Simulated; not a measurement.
# Direct or indirect: ZnH2O2 sheet (P-3m1)

```xyz
5
Lattice="3.2357 0.0037 0.0000 -1.6214 2.8007 0.0000 0.0000 0.0000 31.5104" Properties=species:S:1:pos:R:3 pbc="T T T"
Zn    0.0375    0.1013   10.0271
O     1.6543    1.0372    8.9986
O     0.0350    1.9696   11.0555
H     1.6545    1.0366    8.0315
H     0.0347    1.9699   12.0227
```

Method: PBE, independent particles, without spin-orbit coupling, line width 0.1 eV (Gaussian). The band structure gives a fundamental gap of 2.36 eV. The spectrum of vertical transitions near the edge:

```csv
E (eV),"absorbance (%), E ∥ xy"
1.92,0.00
2.04,0.00
2.16,0.00
2.28,0.00
2.40,0.03
2.52,0.09
2.64,0.14
2.76,0.19
2.88,0.23
3.00,0.29
3.12,0.58
3.24,0.97
3.36,1.78
3.48,2.16
3.60,2.02
3.72,1.86
3.84,1.72
3.96,1.59
4.08,1.47
4.20,1.40
4.32,1.36
```

Q: Is the gap direct or indirect, and about where do vertical transitions set in?

A: Direct: the band path has its least direct gap at the fundamental one, 2.36 eV, and the curves rise from there. Lines are broadened by 0.1 eV, which spreads the edge. Along the first axis the transitions at the gap are weak, so the curve there climbs slowly.

Note: cells built here by substitution need not match a known phase.

Wall times of the underlying runs (PBE, ZnH2O2, 5 atoms, cutoff 420 eV), all on 4 threads of Intel Xeon Platinum 8488C (Sapphire Rapids), shared host:

| run | k-mesh | dense mesh | wall time |
| --- | --- | --- | --- |
| cell relaxation | 10×10×1 | – | 23 s |
| SCF and bands | 9×9×1 | – | 7.8 s |
| SCF and optical response | 9×9×1 | 14×14×1 | 62 s |

[Logs are printed without paths, hosts, clocks, repeated set-up lines and the standing remarks that a program may print on its own settings, such as how far it seeks lower states.]
